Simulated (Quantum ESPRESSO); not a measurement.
# Li2MnO2 with and without spin polarisation

Does Li2MnO2 keep a moment from a parallel start?

Main program and level: Quantum ESPRESSO 7.5; PBE with U = 4 eV on Mn d (ortho-atomic projectors); plane waves with GBRV 1.5 PBE potentials, no spin-orbit coupling.

**1. The structure**

It takes space group P-3m1 (No. 164, trigonal). The conventional cell has a = 3.195 Å, b = 3.195 Å, c = 5.303 Å, α = 90.00°, β = 90.00°, γ = 120.00°. Nearest to Li lie 4 O at 1.91 to 1.99 Å. Nearest to Mn lie 6 O at 2.27 Å. Nearest to O lie 4 Li at 1.91 to 1.99 Å and 3 Mn at 2.27 Å. Farther neighbours and most contacts between anions are not listed.

The cell comes from the Crystallography Open Database.

**2. Run 1 (ferro +)**

The signs are those of the starting moments on the seeded atoms, the atoms that are given a moment.

pw.in

```
&CONTROL
  calculation = 'scf'
  prefix = 'pwscf'
  outdir = './tmp'
  pseudo_dir = './pseudo'
  disk_io = 'nowf'
  tprnfor = .true.
  tstress = .true.
/
&SYSTEM
  ibrav = 0
  nat = 5
  ntyp = 3
  ecutwfc = 40
  ecutrho = 280
  nbnd = 27
  occupations = 'smearing'
  smearing = 'fd'
  degauss = 0.00734986
  nspin = 2
  starting_magnetization(1) = 0
  starting_magnetization(2) = 0.3
  starting_magnetization(3) = 0
/
&ELECTRONS
  conv_thr = 1d-08
  electron_maxstep = 150
  mixing_beta = 0.3
/
ATOMIC_SPECIES
Li      6.9400 li_pbe_v1.4.uspp.F.UPF
Mn     54.9380 mn_pbe_v1.5.uspp.F.UPF
O      15.9990 o_pbe_v1.2.uspp.F.UPF
CELL_PARAMETERS bohr
   6.0376749682    0.0000000000    0.0000000000
  -3.0188374841    5.2287799023    0.0000000000
   0.0000000000    0.0000000000   10.0212176389
ATOMIC_POSITIONS crystal
Li      0.6666666667    0.3333333333    0.3910000000
Li      0.3333333333    0.6666666667    0.6090000000
Mn      0.0000000000    0.0000000000    0.0000000000
O       0.3333333333    0.6666666667    0.2490000000
O       0.6666666667    0.3333333333    0.7510000000
K_POINTS automatic
8 8 4 0 0 0
HUBBARD {ortho-atomic}
U Mn-3d 4.0000
```

Started as:

```console
> OMP_NUM_THREADS=1 mpirun -n 2 pw.x -nk 2 -in pw.in > pw.out
```

What it wrote:

```text
Program PWSCF v.7.5 starts

     Message from routine setup:
     using ibrav=0 with symmetry is DISCOURAGED, use correct ibrav instead

     K-points division:     npool     =       2
     Subspace diagonalization in iterative solution of the eigenvalue problem:

     G-vector sticks info
     --------------------
     sticks:   dense  smooth     PW     G-vecs:    dense   smooth      PW
     Sum         703     397    121                24983    10817    1883

     Using Slab Decomposition

     bravais-lattice index     =            0
     lattice parameter (alat)  =       6.0377  a.u.
     unit-cell volume          =     316.3666 (a.u.)^3
     number of atoms/cell      =            5
     number of atomic types    =            3
     number of electrons       =        33.00
     number of Kohn-Sham states=           27
     kinetic-energy cutoff     =      40.0000  Ry
     charge density cutoff     =     280.0000  Ry
     scf convergence threshold =      1.0E-08
     mixing beta               =       0.3000
     number of iterations used =            8  plain     mixing
     Exchange-correlation= SLA  PW   PBE  PBE
                           (   1   4   3   4   0   0   0)
     Hubbard projectors: ortho-atomic
     Hubbard parameters of DFT+U (Dudarev formulation) in eV:
     U(Mn-3d) =  4.0000

     Internal variables: lda_plus_u =T, lda_plus_u_kind = 0

     Internal variables: orbital_resolved =F, hub_pot_fix =F, apply_U = F

     celldm(1)=   6.037675  celldm(2)=   0.000000  celldm(3)=   0.000000
     celldm(4)=   0.000000  celldm(5)=   0.000000  celldm(6)=   0.000000

     crystal axes: (cart. coord. in units of alat)
               a(1) = (   1.000000   0.000000   0.000000 )
               a(2) = (  -0.500000   0.866025   0.000000 )
               a(3) = (   0.000000   0.000000   1.659781 )

     reciprocal axes: (cart. coord. in units 2 pi/alat)
               b(1) = (  1.000000  0.577350 -0.000000 )
               b(2) = (  0.000000  1.154701  0.000000 )
               b(3) = (  0.000000 -0.000000  0.602489 )

     PseudoPot. # 1 for Li read from file:
     li_pbe_v1.4.uspp.F.UPF
     Pseudo is Ultrasoft, Zval =  3.0
     Generated by new atomic code, or converted to UPF format
     Using radial grid of  751 points,  5 beta functions with:
                l(1) =   0
                l(2) =   0
                l(3) =   0
                l(4) =   1
                l(5) =   1
     Q(r) pseudized with 10 coefficients,  rinner =    1.150   1.150   1.150

     PseudoPot. # 2 for Mn read from file:
     mn_pbe_v1.5.uspp.F.UPF
     Pseudo is Ultrasoft + core correction, Zval = 15.0
     Generated by new atomic code, or converted to UPF format
     Using radial grid of  859 points,  6 beta functions with:
                l(1) =   0
                l(2) =   0
                l(3) =   1
                l(4) =   1
                l(5) =   2
                l(6) =   2
     Q(r) pseudized with  8 coefficients,  rinner =    0.950   0.950   0.950
                                                       0.950   0.950

     PseudoPot. # 3 for O  read from file:
     o_pbe_v1.2.uspp.F.UPF
     Pseudo is Ultrasoft + core correction, Zval =  6.0
     Generated by new atomic code, or converted to UPF format
     Using radial grid of  737 points,  5 beta functions with:
                l(1) =   0
                l(2) =   0
                l(3) =   1
                l(4) =   1
                l(5) =   2
     Q(r) pseudized with  8 coefficients,  rinner =    0.900   0.900   0.900
                                                       0.900   0.900

     atomic species   valence    mass     pseudopotential
     Li                3.00     6.94000     Li( 1.00)
     Mn               15.00    54.93800     Mn( 1.00)
     O                 6.00    15.99900     O ( 1.00)

     Starting magnetic structure
     atomic species   magnetization
     Li              0.000
     Mn              0.300
     O               0.000

     12 Sym. Ops., with inversion, found

   Cartesian axes

     site n.     atom                  positions (alat units)
         1        Li     tau(   1) = (   0.5000000   0.2886751   0.6489743  )
         2        Li     tau(   2) = (  -0.0000000   0.5773503   1.0108066  )
         3        Mn     tau(   3) = (   0.0000000   0.0000000   0.0000000  )
         4        O      tau(   4) = (  -0.0000000   0.5773503   0.4132854  )
         5        O      tau(   5) = (   0.5000000   0.2886751   1.2464955  )

     number of k points=    35  Fermi-Dirac smearing, width (Ry)=  0.0073
                       cart. coord. in units 2pi/alat
        k(    1) = (   0.0000000   0.0000000   0.0000000), wk =   0.0039062
        k(    2) = (   0.0000000   0.0000000   0.1506223), wk =   0.0078125
        k(    3) = (   0.0000000   0.0000000  -0.3012446), wk =   0.0039062
        k(    4) = (   0.0000000   0.1443376   0.0000000), wk =   0.0234375
        k(    5) = (   0.0000000   0.1443376   0.1506223), wk =   0.0234375
        [... 30 further k-points ...]

     Dense  grid:    24983 G-vectors     FFT dimensions: (  36,  36,  54)

     Smooth grid:    10817 G-vectors     FFT dimensions: (  25,  25,  45)

     Check: negative core charge=   -0.000033
     Generating pointlists ...
     new r_m :   0.2465 (alat units)  1.4882 (a.u.) for type    1
     new r_m :   0.2929 (alat units)  1.7684 (a.u.) for type    2
     new r_m :   0.2465 (alat units)  1.4882 (a.u.) for type    3

     Initial potential from superposition of free atoms

     starting charge      31.5984, renormalised to      33.0000

     STARTING HUBBARD OCCUPATIONS:

     =================== HUBBARD OCCUPATIONS ===================
     ------------------------ ATOM    3 ------------------------
     Tr[ns(  3)] (up, down, total) =   5.00000  0.00000  5.00000
     Atomic magnetic moment for atom   3 =   5.00000
     [... lines left out ...]
     Number of occupied Hubbard levels =    5.0000

     Atomic wfc used for Hubbard projectors are orthogonalized

     Starting wfcs are   31 randomized atomic wfcs

     Self-consistent Calculation

     iteration #  1     ecut=    40.00 Ry     beta= 0.30
     Davidson diagonalization with overlap
     ethr =  1.00E-02,  avg # of iterations =  3.4

     =================== HUBBARD OCCUPATIONS ===================
     ------------------------ ATOM    3 ------------------------
     Tr[ns(  3)] (up, down, total) =   2.85033  0.09645  2.94678
     Atomic magnetic moment for atom   3 =   2.75388
     [... lines left out ...]
     Number of occupied Hubbard levels =    2.9468

     total energy              =    -302.20807087 Ry
     estimated scf accuracy    <       8.40056756 Ry

     total magnetization       =     2.98 Bohr mag/cell
     absolute magnetization    =     3.08 Bohr mag/cell

     iteration #  2     ecut=    40.00 Ry     beta= 0.30
     Davidson diagonalization with overlap
     ethr =  1.00E-02,  avg # of iterations =  2.5

     total energy              =    -302.64427470 Ry
     estimated scf accuracy    <      14.16838666 Ry

     total magnetization       =     1.24 Bohr mag/cell
     absolute magnetization    =     1.35 Bohr mag/cell

     iteration #  3     ecut=    40.00 Ry     beta= 0.30
     Davidson diagonalization with overlap
     ethr =  1.00E-02,  avg # of iterations =  1.8

     total energy              =    -304.87714747 Ry
     estimated scf accuracy    <       0.47641648 Ry

     total magnetization       =     5.00 Bohr mag/cell
     absolute magnetization    =     5.00 Bohr mag/cell

     [... further iterations left out ...]

     iteration # 10     ecut=    40.00 Ry     beta= 0.30
     Davidson diagonalization with overlap
     ethr =  3.05E-08,  avg # of iterations =  2.1

     negative rho (up, down):  0.000E+00 6.026E-04

     total energy              =    -304.99760259 Ry
     estimated scf accuracy    <       0.00000766 Ry

     total magnetization       =     5.00 Bohr mag/cell
     absolute magnetization    =     5.00 Bohr mag/cell

     iteration # 11     ecut=    40.00 Ry     beta= 0.30
     Davidson diagonalization with overlap
     ethr =  2.32E-08,  avg # of iterations =  2.0

     negative rho (up, down):  0.000E+00 6.026E-04

     total energy              =    -304.99760424 Ry
     estimated scf accuracy    <       0.00000012 Ry

     total magnetization       =     5.00 Bohr mag/cell
     absolute magnetization    =     5.00 Bohr mag/cell

     iteration # 12     ecut=    40.00 Ry     beta= 0.30
     Davidson diagonalization with overlap
     ethr =  3.69E-10,  avg # of iterations =  3.1

     negative rho (up, down):  0.000E+00 6.023E-04

     total energy              =    -304.99760438 Ry
     estimated scf accuracy    <       0.00000026 Ry

     total magnetization       =     5.00 Bohr mag/cell
     absolute magnetization    =     5.00 Bohr mag/cell

     iteration # 13     ecut=    40.00 Ry     beta= 0.30
     Davidson diagonalization with overlap
     ethr =  3.69E-10,  avg # of iterations =  2.0

     negative rho (up, down):  0.000E+00 6.022E-04

     Magnetic moment per site  (integrated on atomic sphere of radius R)
     atom   1 (R=0.246)  charge=  2.1696  magn=  0.0035
     atom   2 (R=0.246)  charge=  2.1696  magn=  0.0035
     atom   3 (R=0.293)  charge= 12.6455  magn=  4.3186
     atom   4 (R=0.246)  charge=  5.2620  magn=  0.0817
     atom   5 (R=0.246)  charge=  5.2620  magn=  0.0817

     End of self-consistent calculation

     =================== HUBBARD OCCUPATIONS ===================
     ------------------------ ATOM    3 ------------------------
     Tr[ns(  3)] (up, down, total) =   4.97078  0.24519  5.21596
     Atomic magnetic moment for atom   3 =   4.72559
     [... lines left out ...]
     Number of occupied Hubbard levels =    5.2160

     [... lines left out ...]
     the Fermi energy is     8.9873 ev

!    total energy              =    -304.99760447 Ry
     estimated scf accuracy    <          5.8E-09 Ry
     smearing contrib. (-TS)   =      -0.00000001 Ry
     internal energy E=F+TS    =    -304.99760446 Ry

     The total energy is F=E-TS. E is the sum of the following terms:
     one-electron contribution =    -169.60891877 Ry
     hartree contribution      =      96.99851625 Ry
     xc contribution           =     -48.55232439 Ry
     ewald contribution        =    -183.87276303 Ry
     Hubbard energy            =       0.03788548 Ry

     total magnetization       =     5.00 Bohr mag/cell
     absolute magnetization    =     5.00 Bohr mag/cell

     convergence has been achieved in  13 iterations

     negative rho (up, down):  0.000E+00 6.022E-04

     Forces acting on atoms (cartesian axes, Ry/au):

     atom    1 type  1   force =     0.00000000    0.00000000   -0.03299545
     atom    2 type  1   force =     0.00000000    0.00000000    0.03299545
     atom    3 type  2   force =     0.00000000    0.00000000    0.00000000
     atom    4 type  3   force =    -0.00000000   -0.00000000    0.00826372
     atom    5 type  3   force =     0.00000000    0.00000000   -0.00826372

     Total force =     0.048104     Total SCF correction =     0.000074

     Computing stress (Cartesian axis) and pressure

     negative rho (up, down):  0.000E+00 6.022E-04
          total   stress  (Ry/bohr**3)                   (kbar)     P=       23.95
   0.00020312   0.00000000   0.00000000           29.88        0.00        0.00
   0.00000000   0.00020312   0.00000000            0.00       29.88        0.00
   0.00000000   0.00000000   0.00008219            0.00        0.00       12.09

=------------------------------------------------------------------------------=
   JOB DONE.
=------------------------------------------------------------------------------=
```

Elapsed: 33 s, on 2 MPI ranks of Intel Xeon Platinum 8375C at 2.90GHz (Ice Lake), shared host; peak memory 0.25 GiB; 65 s of CPU time.

Spin moment in the atom's sphere by atom:

```csv
atom,spin moment in the atom's sphere (μB)
Li1,0.00
Li2,0.00
Mn3,4.32
O4,0.08
O5,0.08
```

This step gave:

| Quantity | Value |
| --- | --- |
| smearing term TS | 1.97e-7 eV |
| pressure | 2.395 GPa |
| magnetization | 5 μB |
| absolute magnetization | 5.001 μB |
| final state | ferromagnetic |

[end of part 1 of 2]

[Logs and program files are shortened in this print: banners, set-up blocks, solver, clock and traceback lines can be left out without a mark of their own.]

[Logs are printed without paths, hosts, clocks, repeated set-up lines and the standing remarks that a program may print on its own settings, such as how far it seeks lower states.]

[Hosts, paths, dates, database ids (printed as entryN), source tags and the programs' standing remarks are cut or masked in the printed files.]

[Where a cell is said to come from a database of computed structures, the database is the Materials Project.]
